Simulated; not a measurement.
# MoSeS (model structure): what the settings do to the optical spectrum

Settings are changed, step by step, from a base run on MoSeS (model structure). The structure is a model built here, which may or may not match a known phase.

Program: an electronic-structure code. Level of theory: DFT, PBE, plane-wave PAW, default files, scalar-relativistic, independent-particle optical response without local fields. Results are calculated unless marked as measured.

This is a report of a sequence of runs, with most program output left out.

**1. The structure**

The cell holds 3 atoms: 1 Mo, 1 Se and 1 S. Cell: a = 3.277 Å, b = 3.277 Å, c = 30.191 Å, α = 90.0°, β = 90.0°, γ = 60.0°. The S of the upper face replaced by Se in a single layer of MoS2. Vacuum lies along c. The height across the vacuum is the one that the program set for its solve, not the one typed.

**2. Relaxation**

Spectra hang on bond lengths, so the cell is first brought to its minimum.

This step: DFT, PBE, plane-wave PAW, default files, scalar-relativistic, relaxation.

File input.yaml:

```yaml
crystal:
  lattice:
    - [3.2771978, 0.0, 0.0]
    - [1.6385989, 2.83813655, 0.0]
    - [0.0, 0.0, 19.08115]
  atoms:
    - { symbol: Mo, position: [0.66666667, 0.66666667, 0.50016713] }
    - { symbol: Se, position: [0.0, 0.0, 0.58373247] }
    - { symbol: S, position: [0.0, 0.0, 0.41626753] }
  periodic: [true, true, false]
kpoints:
  mp_grid: { grid: [9, 9, 1] }
scf:
  occupations: { method: fermi_dirac, width: 0.05 }
hamiltonian:
  xc: pbe
  pseudopotentials: { kind: paw }
output:
  forces: true
  stress: true
relax:
  f_tol: 0.02
  max_steps: 50
  cell: {}
```

Command:

```bash
> dft run input.yaml --threads 4 --pin off --max-ram 8192MiB --backend cpu --events-out ev --progress --plain --runs-dir out
```

It took 13 s on 4 threads of Arm Neoverse V2, shared host; peak memory 0.56 GiB; 46 s of CPU time.

With the open boundary the program solves in a cell lengthened to 30.2 Å along the normal; volumes below are of that cell.

The steps of the relaxation:

```csv
step,energy less that of the first step (eV),largest force component (eV/Å),volume (Å³)
1,0.0000,2.5276,280.81
2,-0.0873,1.1073,274.59
3,-0.1201,0.1293,277.52
4,-0.1207,0.0573,276.06
5,-0.1208,0.0235,276.30
6,-0.1208,0.0001,276.37
7*,-0.1207,0.0001,276.37
```

Relaxation steps marked * repeat the geometry before them on a plane-wave basis chosen anew for their cell, so energy and pressure can jump there.

The run keeps the 6 symmetry operations that it works with, so distortions that break them were not tested.

```
cell as run  before  after  change
      a (Å)   3.277  3.251  -0.8 %
      b (Å)   3.277  3.251  -0.8 %
```

The atoms that moved most (Å, along periodic axes as changes of fractional coordinates times the final cell, across vacuum about the mean position):

```
atom     dx     dy      dz  length
 Mo1  0.000  0.000  -0.061   0.061
 Se2  0.000  0.000   0.049   0.049
  S3  0.000  0.000   0.012   0.012
```

Final coordinates:

```xyz
3
Lattice="3.2512 0.0000 0.0000 1.6256 2.8156 0.0000 0.0000 0.0000 30.1908" Properties=species:S:1:pos:R:3
Mo    3.2512    1.8771    9.4830
Se    0.0000    0.0000   11.1870
S     0.0000    0.0000    7.9549
```

The relaxation ends with a largest force component of 1.0e-4 eV/Å.

**3. Spectrum**

With the density converged, the vertical transitions are summed over the zone.

This step: DFT, PBE, plane-wave PAW, default files, scalar-relativistic, independent-particle optical response without local fields.

File input.yaml:

```yaml
crystal:
  lattice:
    - [3.2512154786, 0.0, 0.0]
    - [1.6256077393, 2.8156351977, 0.0]
    - [0.0, 0.0, 30.1908472798]
  atoms:
    - { symbol: Mo, position: [0.6666666667, 0.6666666667, 0.3141024218] }
    - { symbol: Se, position: [0.0, 0.0, 0.3705413678] }
    - { symbol: S, position: [0.0, 0.0, 0.2634883965] }
  periodic: [true, true, false]
kpoints:
  mp_grid: { grid: [9, 9, 1] }
scf:
  occupations: { method: fixed }
hamiltonian:
  xc: pbe
  pseudopotentials: { kind: paw }
output:
  optics:
    e_range: [0, 20]
    de: 0.05
    sigma: 0.15
    nscf_kmesh: { grid: [18, 18, 1] }
    bands: { spectra_wanted_up_to: 20 }
```

Wall time 86 s (4 threads); peak memory 1.5 GiB.

Numbers from this step:

| Item | Value |
| --- | --- |
| static polarisability along x | 7.976 Å |
| onset (0.5 % absorbance, or the direct gap if higher) | 1.567 eV |
| strongest absorbance peak | 2.922 eV |
| peak absorbance | 23.52 % |
| least direct gap on the mesh | 1.567 eV |
| bands summed | 99 |
| spectra valid up to | 27.51 eV |
| program's estimate of the k-sum error in Im epsilon | 0.04 % |
| electrons in the f-sum | 22.11 |

The absorbance of the free sheet, E ∥ x or y has structure finer than the step of the table below, so its rows give means over 0.5 eV, whole bins alone (the curve runs from 0 to 20 eV). Peaks (eV: height): 2.90: 23.4, 3.55: 18.1, 4.85: 16.8, 5.85: 15.2, 10.10: 16.5.

Absorbance of the free sheet, E ∥ x or y against photon energy; means over each step:

| photon energy (eV) | absorbance of the free sheet, E ∥ x or y (%) |
| --- | --- |
| 1.0 | 4.0e-4 |
| 1.5 | 1.73 |
| 2.0 | 5.83 |
| 2.5 | 16.2 |
| 3.0 | 19.4 |
| 3.5 | 16.6 |
| 4.0 | 17.0 |
| 4.5 | 14.1 |
| 5.0 | 14.9 |
| 5.5 | 13.9 |
| 6.0 | 14.6 |
| 6.5 | 10.2 |
| 7.0 | 7.59 |
| 7.5 | 6.16 |
| 8.0 | 4.87 |
| 8.5 | 7.57 |
| 9.0 | 8.58 |
| 9.5 | 10.7 |
| 10.0 | 15.5 |
| 10.5 | 15.4 |
| 11.0 | 14.2 |
| 11.5 | 12.4 |
| 12.0 | 10.6 |
| 12.5 | 10.6 |
| 13.0 | 10.4 |
| 13.5 | 8.34 |
| 14.0 | 8.46 |
| 14.5 | 7.59 |
| 15.0 | 7.49 |
| 15.5 | 6.05 |
| 16.0 | 5.44 |
| 16.5 | 4.76 |
| 17.0 | 4.19 |
| 17.5 | 3.76 |
| 18.0 | 2.85 |
| 18.5 | 2.46 |
| 19.0 | 2.40 |
| 19.5 | 2.17 |

**4. Uniaxial strain, x -4.0 %**

How does the response follow a deformation of the cell?

Edit input.yaml of step 3 so:

```diff
@@ -2,4 +2,4 @@
   lattice:
-    - [3.2512154786, 0.0, 0.0]
-    - [1.6256077393, 2.8156351977, 0.0]
+    - [3.1211668595, 0.0, 0.0]
+    - [1.5605834298, 2.8156351977, 0.0]
     - [0.0, 0.0, 30.1908472798]
@@ -11,3 +11,3 @@
 kpoints:
-  mp_grid: { grid: [9, 9, 1] }
+  mp_grid: { grid: [10, 10, 1] }
 scf:
```

Run time: 2.8 min. Hardware: 4 threads; peak memory 2.2 GiB; 11 min of CPU time.

Numbers from this step:

```
static polarisability along x                         : 7.641 Å
onset (0.5 % absorbance, or the direct gap if higher) : 1.751 eV
strongest absorbance peak                             : 3.302 eV
peak absorbance                                       : 21.60 %
least direct gap on the mesh                          : 1.751 eV
bands summed                                          : 96
spectra valid up to                                   : 28.06 eV
program's estimate of the k-sum error in Im epsilon   : 0.99 %
electrons in the f-sum                                : 22.13
```

The atoms keep their fractional positions in the strained cell; they aren't relaxed.

The static polarisability goes from 7.98 to 7.64 Å, the least direct gap goes from 1.57 to 1.75 eV, the onset goes from 1.57 to 1.75 eV and the strongest peak goes from 2.92 to 3.30 eV, at 2.0 times the base run's time.

**5. What came out**

| Item | Value |
| --- | --- |
| static polarisability along x | 7.98 Å |
| onset (0.5 % absorbance, or the direct gap if higher) | 1.57 eV |
| strongest absorbance peak | 2.92 eV |
| peak absorbance | 23.5 % |

In words: The static polarisability moves in “uniaxial strain, x -4.0 %” (-4 %). Lines 0.15 eV wide carry a tail of absorption under the direct gap, past the threshold already at 1.43 eV. Excitons and phonon-assisted transitions are missing, and so are local fields; PBE gaps are as a rule too small, which pulls the onset down and the polarisability up. In the base run ε includes the program's bounded estimate of what the bands above those summed add. In the base run the cell is 30.2 Å high, and the in-plane polarisability is (ε − 1) times that height over 4π; a run in another cell uses its own height.

[Logs are printed without paths, hosts, clocks, repeated set-up lines and the standing remarks that a program may print on its own settings, such as how far it seeks lower states.]

[Hosts, paths, dates, database ids (printed as entryN), source tags and the programs' standing remarks are cut or masked in the printed files.]
